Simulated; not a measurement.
# Charge state 0 of In_i (6-fold void) in In2O3 (R-3c), part 2 of 2

Aim: the structure, spin and electronic states of In_i (6-fold void) in In2O3 (R-3c) with charge 0. The model is a cell of 80 host atoms with 1 In put in.

Plane-wave PAW DFT, r2SCAN; relaxation and single points of a defect supercell.

So far: Starting point; Geometry, r2SCAN.

## Step 3: Single point on the relaxed structure

Level of this step: plane-wave PAW DFT, r2SCAN; single point of a neutral defect supercell on the structure relaxed with r2SCAN; PAW set soft_1.

The relaxed structure is kept and the sampling changed to a 2×2×2 shifted mesh. This run also reports how far each state near the gap is spread, and the spin density at the nuclei.

The sampling is now a 2×2×2 shifted mesh.

The input, q0_M1.point/input.yaml:

```yaml
crystal:
  checkpoint: "../q0_M1.relax.run"
  host: checkpoint
basis:
  ecutwfc: 500
  xc_grid: 2
hamiltonian:
  xc: r2scan
  pseudopotentials: { kind: paw, paw: { folder: soft_1 } }
kpoints:
  mp_grid: { grid: [2, 2, 2], shift: [0.5, 0.5, 0.5] }
magnetization:
  spin_polarized: true
  initial_magnetization: 1
  spin_locking: { lock_magnetization: hard }
scf:
  occupations: { method: fermi_dirac, width: 0.01 }
  max_iter: 80
output:
  forces: true
  eigenvalues: true
  charged_corrections:
    epsilon: [5.22, 5.22, 4.98]
    static_epsilon: [12.14, 12.14, 15.15]
    defect_position: [0.266581, 0.22134, 0.262079]
  eigenstates: { localisation: true }
  populations: true
  efg: {}
checkpoint:
  read: "../q0_M1.relax.run"
  write: "../q0_M1.point.run"
  compress: false
  write_wavefunctions: false
  write_every: 100000
```

The run is started by

```
$ dft run input.yaml --threads 8 --pin off --max-ram 15073MiB --backend cpu --events-out ev --progress --plain --runs-dir out
```

Numbers of over 12 decimals in the logs are rounded to 6 here.

What it wrote:

```text
[...]
crystal.checkpoint: the structure is that of <dir>, a `relax` run, at its step 6: its result, under r2scan at a charge of 0 e; 81 atoms read, 0 with a starting moment; crystal.structure_sha256 for this input is
In: output.efg is read without spin–orbit coupling, which moves field gradients at and beside such atoms by some per cent and up to a factor of two; PAW files take it under magnetization.noncollinear and magnetization.spin_orbit
[...]
Crystal: 81 atoms, lattice volume = 1020.616 Å³
Basis set: ecut = 500 eV, 25859 PW (Γ), exchange–correlation on 180×180×180 points (8 copies of the dense FFT grid, shifted against one another)
Bands: 440, of which v1, the nominal top of the filled ones, is band 359 counted from 1 (358 counted from 0)
Symmetry: 1 space group operations
[...]
k-points: 4 of 8 (time reversal used)
[...]
Stability of the state it starts from, as read at its close in the collinear treatment: not read, because the mixer in use, unlike msr1, does not test its closes by its own steps (another_mixer); its run was given moments
Starting moments: Σ|m| = 1 μB on 81 of 81 sites; this step starts from the density that it was given
[...]
SCF iter  10: F=-212500.708150 eV  HF=-212500.708150 eV  |F-HF|=2.62e-10  |Δ(HF+E_count)|=   1.30e-8  Δρ=6.34e-7 (↑6.08e-7 ↓6.34e-7)  dr2=1.12e-8  dr2_τ=1.32e-10  dr2_m=1.49e-10  M=1.000 μB ∫|m|=1.048 μB  ethr=6.54e-12  ⟨swp⟩=3.0  Hψ=8388  notcnv=0
SCF 1 converged in 10 iterations: F = -212500.708150 eV  dr2 = 1.12e-8
[...]
this state was not tested for a lower state beside it, because the mixer in use, unlike msr1, does not test its closes by its own steps (another_mixer; see scf.mixing.algorithm and scf.lower_state_search)
SCF converged after 10 iterations
Magnetization: 1.0000 μB (359.0000 up, 358.0000 down)
Absolute magnetization: 1.0302 μB (∫|ρ↑−ρ↓|, with the PAW one-centre terms)
[...]
Per-site moments (μB) at R_I (Å): [(0.00279905, 0.864014), (0.00300775, 0.857728), (0.00282073, 0.863953), [... 78 left out ...]
Free energy (F): -212500.708150 eV
[...]
Internal energy: -212500.708149 eV  (E = F + TS)
E sigma→0 (E₀):  -212500.708149 eV
Entropy (-TS):   -0.000001 eV (-0.000 meV/atom)
Fermi energy:    12.611297 (↑ 12.823164, ↓ 12.213496) eV
[...]
--- Forces (eV/Å), atoms counted from 1 ---
  atom   1  In     0.00162022    -0.00047941    -0.06116106
  atom   2  In     0.00050844    -0.00052706    -0.00365898
  atom   3  In     0.00039593    -0.00156740     0.06356034
  [... 1 atom left out ...]
  atom   5  O     -0.03886192    -0.02150352    -0.05186325
  atom   6  O     -0.00155440     0.04188194    -0.05131122
  atom   7  O      0.03868276    -0.02181939    -0.04992520
  atom   8  O      0.04079828     0.02327486     0.04791326
  atom   9  O     -0.03836054     0.02328894     0.04972549
  atom  10  O      0.00022051    -0.04503155     0.04850971
  [... 11 atoms left out ...]
  atom  22  In    -0.02753616     0.01789895     0.00150715
  [... 58 atoms left out ...]
  atom  81  In     0.00054025    -0.00026302     0.00606518
  max |Σ_I F_I| component: 4.12e-4 eV/Å
--- PAW observables at the nuclei: V_zz in 10²¹ V/m², potentials from the cell's mean, atoms counted from 1 ---
  atom   1  In V_zz =    +0.012839   η = 0.3277   by run symmetry: allowed
            electrostatic potential = -7942.607463 V   contact ρ = 1198075.638951 e/Å³   contact ρ_s (e/Å³): all electrons +1.884276, valence +1.829015
  [... 2 lines on atoms farther from the defect left out ...]
  atom   3  In V_zz =    +0.023154   η = 0.5655   by run symmetry: allowed
[...]
atom   5  O  V_zz =    -3.446516   η = 0.6005   by run symmetry: allowed
[...]
atom   6  O  V_zz =    -3.451239   η = 0.5994   by run symmetry: allowed
[...]
atom   7  O  V_zz =    -3.452568   η = 0.5997   by run symmetry: allowed
[...]
atom   8  O  V_zz =    -3.451010   η = 0.5983   by run symmetry: allowed
[...]
atom   9  O  V_zz =    -3.445406   η = 0.5996   by run symmetry: allowed
[...]
atom  10  O  V_zz =    -3.444644   η = 0.5999   by run symmetry: allowed
[...]
atom  22  In V_zz =    +7.069120   η = 0.7997   by run symmetry: allowed
[...]
atom  81  In V_zz =    +0.080107   η = 0.1722   by run symmetry: allowed
[...]
--- Band table (eV; the first three rows and the last of 8) ---
[...]
[... further k-points left out ...]
--- Löwdin populations: 81 sites ---
  site symbol       q [e]    m [muB]
     0     In     11.8136     0.0147
     1     In     11.7806     0.0172
     2     In     11.8138     0.0148
  [... 1 atom left out ...]
     4      O      6.7795     0.0142
     5      O      6.7795     0.0142
     6      O      6.7795     0.0142
     7      O      6.7795     0.0142
     8      O      6.7795     0.0142
     9      O      6.7795     0.0142
  [... 11 atoms left out ...]
    21     In     11.7852     0.0182
  [... 58 atoms left out ...]
    80     In     11.8494     0.0159
  spilling = 0.003686 (of n_electrons = 717.000000)
```

Elapsed: 4.3 min, on 8 threads of Arm Neoverse V2, shared host; peak memory 11 GiB.

Under r2SCAN at a 2×2×2 shifted mesh the largest force component on this structure is 0.06 eV/Å.

From eigenstates.tsv, first k-point; energies on the run's zero. The participation number counts the atoms that a state is spread over, of 81; bands count from 0.

```csv
spin,band,energy (eV),occupation,participation,largest share on,share
down,352,8.773,1.00,33.1,O35,0.07
down,353,8.773,1.00,33.1,O59,0.06
down,354,8.800,1.00,42.0,O79,0.04
down,355,8.837,1.00,29.3,O30,0.08
down,356,8.837,1.00,29.3,O15,0.08
down,357,10.915,1.00,80.3,In4,0.02
down,358,12.752,0.00,78.6,In4,0.02
down,359,13.826,0.00,48.2,In81,0.05
down,360,14.089,0.00,62.9,In14,0.03
down,361,14.089,0.00,62.9,In42,0.03
down,362,14.208,0.00,48.6,In3,0.06
up,353,8.753,1.00,32.8,O59,0.06
up,354,8.780,1.00,42.1,O79,0.04
up,355,8.820,1.00,29.0,O30,0.08
up,356,8.820,1.00,29.0,O15,0.08
up,357,10.877,1.00,80.3,In4,0.02
up,358,12.713,1.00,78.5,In4,0.02
up,359,13.785,0.00,47.9,In81,0.05
up,360,14.055,0.00,62.2,In14,0.03
up,361,14.055,0.00,62.2,In42,0.04
up,362,14.166,0.00,48.2,In3,0.06
up,363,14.209,0.00,49.6,In74,0.05
```

Löwdin populations of the atoms near the centre, and their excess over far atoms of the same element, which can also hold differences between inequivalent host sites (the log counts sites from 0):

```csv
atom,distance from the centre (Å),electrons,excess
In81,0.27,11.849,0.077
O8,1.98,6.780,-0.006
O7,2.00,6.779,-0.006
O6,2.19,6.779,-0.006
O10,2.20,6.780,-0.006
O9,2.37,6.780,-0.006
O5,2.38,6.779,-0.006
In1,2.67,11.814,0.041
```

The atoms' spheres hold 0.57 of the 1 μB, none over 0.02 μB.

Isotropic hyperfine couplings from the contact spin densities (Fermi contact term with core polarisation, no dipolar part), the largest:

```
atom  isotope  distance from the centre (Å)  contact spin density (e/Å³)  A (MHz)
In44    115In                          3.12                         2.82    412.0
In14    115In                          3.17                         2.82    411.8
In24    115In                          3.54                         2.82    411.8
In22    115In                          3.00                         2.82    411.8
In12    115In                          3.39                         2.82    411.7
In42    115In                          3.43                         2.82    411.4
In74    115In                          6.10                         2.81    410.1
In72    115In                          6.22                         2.81    409.8
In81    115In                          0.27                         2.78    405.7
 In4    115In                          5.55                         2.15    313.5
```

## Step 4: Summary of results

| Quantity | Value |
| --- | --- |
| charge | 0 |
| total moment | 1.00 μB, locked in the input |
| energy gained in the first finished relaxation of this state as set up | 10.05 eV, from the start as set up |
| largest displacement from the places given at the start | 0.58 Å |
| neighbours of In81 | O 2.18, O 2.18, O 2.18, O 2.18, O 2.18, O 2.18 Å |
| states at the filling edge | highest filled above lowest empty |

In words: At charge 0 the cell relaxes by 10.05 eV from its start (a figure that depends in part on that start) in its first finished relaxation; after the last one (r2SCAN) atoms stand up to 0.58 Å from the places given at the start. The energy fell by 10.054 eV from the randomly displaced start; against the sites as typed, In3 ends farthest off, by 0.58 Å, once the mean shift is taken out. Under r2SCAN at a 2×2×2 shifted mesh, the highest filled level lies above the lowest empty one, over k-points or spin channels, under a smearing of 0.01 eV. Under r2SCAN the spin or a carrier reads as spread out; as far as it is, those hyperfine couplings shrink as the cell grows and aren't those of a centre alone. What this leaves open: r2SCAN makes the gap too small and tends to spread out bound carriers; spin–orbit coupling, which can matter with heavy atoms, is left out.

[Logs are printed without paths, hosts, clocks, repeated set-up lines and the standing remarks that a program may print on its own settings, such as how far it seeks lower states.]

[Hosts, paths, dates, database ids (printed as entryN), source tags and the programs' standing remarks are cut or masked in the printed files.]

[A defect's name tells the site on which it was built; relaxed atoms can leave that site.]

[For some hosts the program warned that the k-mesh of the response run may be too coarse for force constants and the static dielectric constant; such warnings are not shown here.]
